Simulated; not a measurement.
**Quasiparticle gap of SiC (P6_3mc)**

Wanted: the gap of SiC (P6_3mc) with a many-body correction, and the time that it takes.

Calculated with an electronic-structure code; PBE, then G0W0 on it, plane waves, PAW.

**The experiments to reproduce.**

- Gap 3.33 eV: band gap at cryogenic temperature; bulk crystal (literature value) (quoted in “Silicon carbide diodes for neutron detection”, 2020, arxiv:2009.14696).

## Step 1: Set-up

It takes space group P6_3mc (No. 186, hexagonal). Conventional cell: a = 3.074 Å, b = 3.074 Å, c = 5.045 Å, α = 90.00°, β = 90.00°, γ = 120.00°. Nearest to Si lie 4 C at 1.88 to 1.90 Å. Nearest to C lie 4 Si at 1.88 to 1.90 Å. Farther neighbours are not listed.

Coordinates:

```cif
data_structure
_symmetry_space_group_name_H-M 'P 1'
_symmetry_Int_Tables_number 1
_cell_length_a 3.0735
_cell_length_b 3.0735
_cell_length_c 5.0452
_cell_angle_alpha 90.000
_cell_angle_beta 90.000
_cell_angle_gamma 120.000
_cell_volume 41.27
loop_
_atom_site_label
_atom_site_type_symbol
_atom_site_fract_x
_atom_site_fract_y
_atom_site_fract_z
_atom_site_occupancy
Si1 Si 0.33333 0.66667 0.49960 1
Si2 Si 0.66667 0.33333 0.99960 1
C3 C 0.33333 0.66667 0.87540 1
C4 C 0.66667 0.33333 0.37540 1
```

The cell and positions are those that the Materials Project relaxed with its own functionals (PBE, PBE+U or r2SCAN), kept fixed.

## Step 2: The PBE band structure

Levels along a band path and on the mesh show where this functional puts the band edges.

This step: DFT, PBE, plane waves, PAW; PAW set soft_1.

input.yaml reads:

```yaml
crystal:
  lattice:
    - [3.0735139282, 0.0, 0.0]
    - [-1.5367569641, 2.6617411407, 0.0]
    - [0.0, 0.0, 5.04524771]
  atoms:
    - { symbol: Si, position: [0.33333333, 0.66666667, 0.4996024] }
    - { symbol: Si, position: [0.66666667, 0.33333333, 0.9996024] }
    - { symbol: C, position: [0.33333333, 0.66666667, 0.8753976] }
    - { symbol: C, position: [0.66666667, 0.33333333, 0.3753976] }
kpoints:
  mp_grid: { grid: [12, 12, 6] }
  band_path:
    path:
      - [[0.0, 0.0, 0.0], [0.5, 0.0, 0.0], [0.33333333, 0.33333333, 0.0], [0.0, 0.0, 0.0], [0.0, 0.0, 0.5], [0.5, 0.0, 0.5], [0.33333333, 0.33333333, 0.5], [0.0, 0.0, 0.5]]
      - [[0.5, 0.0, 0.5], [0.5, 0.0, 0.0]]
      - [[0.33333333, 0.33333333, 0.5], [0.33333333, 0.33333333, 0.0]]
    npoints: 10
hamiltonian:
  xc: pbe
  pseudopotentials: { kind: paw, paw: { folder: soft_1 } }
scf:
  occupations: { method: fermi_dirac, width: 0.02 }
  n_extra_bands: 5
output:
  eigenvalues: true
  write_density: true
  write_potential: true
  elf: true
  volumetric_format: npy
```

Run with:

```console
$ dft run input.yaml --threads 3 --pin off --max-ram 92160MiB --backend cuda --events-out ev --progress --plain --runs-dir out --devices 1 --max-vram 13GiB
```

Numbers of over 12 decimals in the logs are rounded to 6 here.

Log:

```text
scf.n_extra_bands = 5 over 8 filled bands (N_el = 16.0): the run solves 13 bands
GPUs: using 1 of 1 available (devices: 1).
Engine: dft, x86_64-unknown-linux-gnu
Pseudopotentials: kind: paw
Pseudopotential: Si, paw, valence charge 4, recommended cutoff 420 eV (normal), soft_1/Si.paw
Pseudopotential: C, paw, valence charge 4, recommended cutoff 420 eV (normal), soft_1/C.paw
Functional definition: PBE
  parameter kappa = 0.804
  parameter beta = 0.066725
  exchange = pbe_x(kappa = kappa, mu = beta*pi^2/3)
  correlation = pbe_c(beta = beta)
device memory: the entry about to start is reckoned to put 1.8 GiB on a device that reports 56.7 GiB free (of which the cap on the GPU budget leaves the run 13.0 GiB)
GPU FFT provider: cuFFT
GPU libraries: cuBLAS 13.8.2, cuFFT 12.4.0, cuSOLVER 12.3.4
Crystal: 4 atoms, lattice volume = 41.275 Å³
Basis set: ecut = 420 eV, 785 PW (Γ)
Bands: 13, of which v1, the nominal top of the filled ones, is band 8 counted from 1 (7 counted from 0)
Symmetry: 12 space group operations
Space group: P63mc (ITA 186), of the structure as read, at distance tolerance 3.5e-5 Å
k-points: 76 of 864 (time reversal used)
Non-local potential: Si, projectors of the file, l = 0: 2, l = 1: 2, l = 2: 1
Non-local potential: C, projectors of the file, l = 0: 2, l = 1: 2, l = 2: 1
PAW form: soft (Blöchl's): semilocal exchange-correlation on the pseudo side does not see the compensation charge
PAW one-centre angular grid: Si, 110 points (default); XC on 64 Gauss nodes
PAW one-centre angular grid: C, 110 points (default); XC on 64 Gauss nodes
Initial density: superposition of atomic densities (chi_scale 0.1, normalization cell, long waves kept (reshape's long-wave potential 0.00 eV rms))
Initial wavefunctions: pseudopotential atomic-orbital guess
GPU buffer pool allocated for 20736 grid points (all kernels)
GPU transforms: local potential and band sums: pruned to the plane-wave sphere, on 24×24×36
Functional: x = pbe(κ = 0.804, μ = 0.219515), c = pbe(β = 0.066725)
SCF iter   1: F=—  HF=-1777.334411 eV  |F-HF|=—  |Δ(HF+E_count)|=         —  Δρ=1.39e-1  dr2=9.74e0  ethr=3.10e-3  ⟨swp⟩=6.2  Hψ=7021  notcnv=0
preconditioner: auto → none  [insulator: Δε(μ)=4.365 eV  Ē_g=13.308 eV  σ=0.020 eV  W_gap=1.00  n_scr=2 (ndim 8)  ℏωp=23.1 eV  f_vac=0.000  D(μ)=0.00/eV (n_scr^D=0)  ε∞_Penn≈4.0]
SCF iter   2: F=—  HF=-1774.456203 eV  |F-HF|=—  |Δ(HF+E_count)|=    2.88e0  Δρ=4.90e-2  dr2=6.05e-1  ethr=3.10e-3  ⟨swp⟩=3.8  Hψ=2991  notcnv=0  defer=76
SCF iter   3: F=—  HF=-1774.309934 eV  |F-HF|=—  |Δ(HF+E_count)|=   1.46e-1  Δρ=1.97e-2  dr2=8.25e-2  ethr=3.10e-3  ⟨swp⟩=2.8  Hψ=2301  notcnv=0  defer=76
SCF iter   4: F=—  HF=-1774.305647 eV  |F-HF|=—  |Δ(HF+E_count)|=   4.29e-3  Δρ=1.43e-3  dr2=6.24e-4  ethr=5.16e-4  ⟨swp⟩=2.0  Hψ=1216  notcnv=0  defer=76
SCF iter   5: F=—  HF=-1774.305813 eV  |F-HF|=—  |Δ(HF+E_count)|=   1.66e-4  Δρ=2.04e-4  dr2=5.98e-6  ethr=3.90e-6  ⟨swp⟩=2.7  Hψ=1539  notcnv=0  defer=76
SCF iter   6: F=—  HF=-1774.305783 eV  |F-HF|=—  |Δ(HF+E_count)|=   2.97e-5  Δρ=3.92e-5  dr2=4.38e-7  ethr=3.74e-8  ⟨swp⟩=2.0  Hψ=1595  notcnv=0  defer=76
SCF iter   7: F=-1774.305783 eV  HF=-1774.305783 eV  |F-HF|=2.41e-9  |Δ(HF+E_count)|=   1.24e-7  Δρ=6.19e-6  dr2=7.94e-9  ethr=6.25e-10  ⟨swp⟩=9.3  Hψ=4966  notcnv=0
SCF 1 converged in 7 iterations: F = -1774.305783 eV  dr2 = 7.94e-9
  greatest PAW one-centre occupation: 0.648 electrons in one spin orbital (limit 2), on the C atom at site 3 (counted from 0), in its partial waves of l = 0
device memory: the entry about to start is reckoned to put 1.2 GiB on a device that reports 60.3 GiB free (of which the cap on the GPU budget leaves the run 13.0 GiB)
NSCF: frozen V_eff on 93 k-points, pencils in batches of 32, up to order 60
SCF converged after 7 iterations
Free energy (F): -1774.305783 eV
Harris-Foulkes:  -1774.305783 eV  (|F-HF|=2.41e-9)
Internal energy: -1774.305783 eV  (E = F + TS)
E sigma→0 (E₀):  -1774.305783 eV
Fermi energy:    10.800202 eV
--- Per-component energies (eV) ---
  E_band       = 57.869385
  E_kinetic    = 267.139413
  E_local      = -192.266193  (includes V_loc(G=0)·N_el)
  E_nonlocal   = 90.327848
  E_hartree    = 64.525403
  E_xc         = -211.503298
  E_vxc        = -217.608605  (∫ρ·V_xc dr)
  E_paw        = -1223.283408  (= ΣΔE_a)
  E_vpaw       = -18.774477  (= ΣTr[D̂ρ^β])
  E_aug_tail   = 0.000106  (compensation charges beyond the density's cutoff)
  E_ewald      = -569.245654
  E_smearing   = -0.000000  (= −TS)
  E_closure    = 0.000000  (closes the sum)
  Σ components = -1774.305783   (vs F -1774.305783, Δ=0.00e0)
--- Band table (eV; the first three rows and the last of 76) ---
  k-point 0: bands = [... 4 lower, 8.3443, 9.5493, 9.6621, 9.6621, 14.4798, 15.8674, 16.3429, 16.3429, ... 1 higher]
  k-point 1: bands = [... 4 lower, 8.4203, 8.8120, 9.5592, 9.5592, 14.6055, 16.3882, 16.3882, 16.4106, ... 1 higher]
  k-point 2: bands = [... 4 lower, 8.6355, 8.6355, 9.2904, 9.2904, 14.9765, 16.3205, 16.5907, 16.5907, ... 1 higher]
  k-point 75: bands = [... 4 lower, 4.0102, 4.0102, 7.9214, 7.9214, 14.7408, 14.7408, 15.6818, 15.6818, ... 1 higher]
```

The job ended after 4.9 s (1 × NVIDIA H100 80GB HBM3 (shared by 6 runs) with 3 threads of AMD EPYC 7R13 (Zen 3), shared host; peak memory 0.88 GiB).

In the SCF lines HF is the Harris–Foulkes energy and dr2 the Hartree energy of the density residual, in eV; the loop may stop once dr2 is under the threshold and the program's other checks hold. Hψ counts applications of the Hamiltonian.

This step gave:

```yaml
filled_bands: 8
gap: 2.274 eV
valence_top_at: Γ
conduction_bottom_at: K
least_direct_gap: 3.984 eV
```

Over mesh and path the gap is 2.274 eV, from k = Γ to k = (0.333, 0.333, 0.000). The least direct gap found is 3.984 eV, at k = (0.500, 0.000, 0.000).

Electronic bands along the path, in eV, zero at the top of the highest nominally filled band; v1 is the highest filled band, c1 the lowest empty one:

| point | v4 | v3 | v2 | v1 | c1 | c2 | c3 | c4 |
| --- | --- | --- | --- | --- | --- | --- | --- | --- |
| Γ | -1.32 | -0.11 | 0.00 | 0.00 | 4.82 | 6.21 | 6.68 | 6.68 |
| halfway | -2.96 | -2.53 | -1.02 | -0.61 | 4.06 | 5.85 | 7.25 | 7.66 |
| M | -5.44 | -3.33 | -3.29 | -1.20 | 2.79 | 4.23 | 6.89 | 7.14 |
| halfway | -5.40 | -4.67 | -3.37 | -2.55 | 3.20 | 5.16 | 7.68 | 8.50 |
| K | -6.27 | -4.05 | -4.05 | -3.84 | 2.27 | 8.17 | 8.86 | 8.86 |
| halfway | -4.15 | -2.82 | -1.45 | -1.25 | 5.07 | 5.82 | 7.01 | 7.22 |
| Γ | -1.32 | -0.11 | 0.00 | 0.00 | 4.82 | 6.21 | 6.68 | 6.68 |
| halfway | -1.15 | -1.15 | -0.22 | -0.22 | 5.10 | 6.80 | 6.80 | 7.03 |
| A | -0.71 | -0.71 | -0.71 | -0.71 | 5.91 | 5.91 | 7.36 | 7.36 |
| halfway | -2.96 | -2.96 | -1.72 | -1.72 | 4.50 | 4.50 | 7.37 | 7.37 |
| L | -2.45 | -2.45 | -2.34 | -2.34 | 3.29 | 3.29 | 5.27 | 5.27 |
| halfway | -4.25 | -4.25 | -1.92 | -1.92 | 4.28 | 4.28 | 6.36 | 6.36 |
| H | -5.65 | -5.65 | -1.74 | -1.74 | 5.08 | 5.08 | 6.02 | 6.02 |
| halfway | -3.02 | -3.02 | -2.49 | -2.49 | 5.17 | 5.17 | 7.55 | 7.55 |
| A | -0.71 | -0.71 | -0.71 | -0.71 | 5.91 | 5.91 | 7.36 | 7.36 |
| jump to L | -2.45 | -2.45 | -2.34 | -2.34 | 3.29 | 3.29 | 5.27 | 5.27 |
| halfway | -4.15 | -3.09 | -2.34 | -1.63 | 3.11 | 3.27 | 6.64 | 7.04 |
| M | -5.44 | -3.33 | -3.29 | -1.20 | 2.79 | 4.23 | 6.89 | 7.14 |
| jump to H | -5.65 | -5.65 | -1.74 | -1.74 | 5.08 | 5.08 | 6.02 | 6.02 |
| halfway | -6.47 | -4.52 | -2.82 | -2.82 | 3.50 | 6.58 | 6.58 | 7.84 |
| K | -6.27 | -4.05 | -4.05 | -3.84 | 2.27 | 8.17 | 8.86 | 8.86 |

Electrostatic potential energy in the ac plane at fractional y = 0.333, with atoms of Si and C within 0.2 Å of it. With pseudopotentials it is smooth inside the atoms' cores, unlike the true potential.

Ten even steps from '0' (-37 eV) to '9' (12 eV):
```
8999987423674236
8999988522332247
9999998742222468
9999999876445789
9999999988778899
9999999999999999
9999999999999999
9999999999999999
9999999999999999
9888899999999999
8877889999999999
8776788999989999
8766778887656888
8777788863112588
8887888740000268
9888888720000158
9999999730000168
9999999851000479
9999999975334789
9999999988777899
9999999988778899
9999999876555789
9999998743222468
8999998522332247
8999987423674236
8999987324896226
```
Columns run along a (3.1 Å; values clipped at the 3rd and 97th percentile), rows up along c (5.0 Å). Atoms in or near the plane, at fractional coordinates: Si at (0.67, 0.00), C at (0.67, 0.38).

ELF in the ac plane at fractional y = 0.333, with atoms of Si and C within 0.2 Å of it. It is the smooth field of the valence electrons, not physical close to the nuclei.

Values, 22 rows by 16 columns, each cell a mean:
```
0.80 0.75 0.70 0.70 0.74 0.79 0.79 0.69 0.48 0.31 0.30 0.30 0.27 0.39 0.64 0.79
0.79 0.75 0.70 0.69 0.73 0.78 0.79 0.73 0.55 0.34 0.22 0.19 0.26 0.47 0.69 0.79
0.73 0.69 0.66 0.65 0.68 0.71 0.73 0.68 0.56 0.37 0.23 0.21 0.30 0.49 0.66 0.73
0.62 0.61 0.60 0.60 0.61 0.62 0.60 0.56 0.47 0.35 0.25 0.23 0.30 0.42 0.53 0.60
0.49 0.53 0.55 0.55 0.54 0.50 0.45 0.38 0.30 0.23 0.18 0.17 0.20 0.26 0.34 0.42
0.35 0.44 0.50 0.50 0.47 0.39 0.29 0.21 0.14 0.10 0.08 0.08 0.09 0.12 0.17 0.25
0.26 0.35 0.42 0.43 0.38 0.30 0.21 0.14 0.10 0.07 0.06 0.06 0.07 0.08 0.11 0.17
0.24 0.29 0.33 0.34 0.32 0.27 0.22 0.19 0.16 0.15 0.15 0.14 0.15 0.15 0.17 0.20
0.34 0.30 0.28 0.27 0.29 0.33 0.36 0.37 0.38 0.38 0.37 0.37 0.37 0.38 0.37 0.36
0.53 0.40 0.29 0.27 0.35 0.49 0.59 0.63 0.64 0.62 0.60 0.59 0.61 0.63 0.64 0.61
0.72 0.54 0.36 0.32 0.46 0.67 0.77 0.80 0.78 0.73 0.67 0.66 0.71 0.77 0.79 0.79
0.80 0.64 0.43 0.38 0.55 0.76 0.84 0.85 0.81 0.66 0.48 0.44 0.60 0.77 0.85 0.85
0.79 0.63 0.43 0.38 0.55 0.75 0.84 0.84 0.74 0.45 0.15 0.10 0.32 0.67 0.82 0.84
0.73 0.55 0.37 0.33 0.48 0.68 0.79 0.79 0.68 0.34 0.06 0.03 0.21 0.59 0.78 0.80
0.62 0.43 0.27 0.24 0.36 0.57 0.70 0.75 0.69 0.50 0.30 0.27 0.42 0.64 0.74 0.72
0.49 0.29 0.16 0.14 0.23 0.42 0.61 0.72 0.76 0.75 0.72 0.71 0.74 0.76 0.74 0.65
0.35 0.17 0.09 0.08 0.13 0.29 0.50 0.69 0.81 0.87 0.89 0.89 0.88 0.83 0.73 0.57
0.26 0.12 0.07 0.06 0.10 0.20 0.40 0.62 0.79 0.88 0.91 0.92 0.90 0.83 0.69 0.47
0.24 0.15 0.11 0.11 0.14 0.21 0.34 0.50 0.65 0.76 0.81 0.82 0.78 0.69 0.55 0.38
0.34 0.29 0.25 0.24 0.27 0.32 0.36 0.38 0.39 0.44 0.50 0.51 0.46 0.40 0.38 0.37
0.53 0.50 0.46 0.45 0.49 0.53 0.51 0.40 0.27 0.25 0.32 0.34 0.26 0.24 0.34 0.48
0.72 0.68 0.63 0.62 0.66 0.71 0.69 0.55 0.35 0.28 0.39 0.42 0.28 0.28 0.48 0.67
```
Columns run along a (3.1 Å), rows up along c (5.0 Å). Atoms in or near the plane, at fractional coordinates: Si at (0.67, 0.00), C at (0.67, 0.38).

(Part 1 of 2 ends here.)

[Paths, hosts, dates, memory and timing lines, banners, echoed tables and standing remarks are left out of the program output.]

[Logs are printed without paths, hosts, clocks, repeated set-up lines and the standing remarks that a program may print on its own settings, such as how far it seeks lower states.]

[Runs of the session that timed out or met a known fault of the program may be left out.]

[Cells called generated may have been cut or substituted from an entry of the Crystallography Open Database or the Materials Project.]

[Hosts, paths, dates, database ids (printed as entryN), source tags and the programs' standing remarks are cut or masked in the printed files.]

[Where an RPA ε∞ is given, it is that of the G0W0 mesh and is not shown converged in it. Names of k-points follow the symmetry that the program found, which can be lower than the space group named. Band edges on a path are those of the sampled points; other points can move an edge, and change direct to indirect where valleys lie close.]

[Hybrid gaps are those of their k-mesh and are not shown converged in it.]
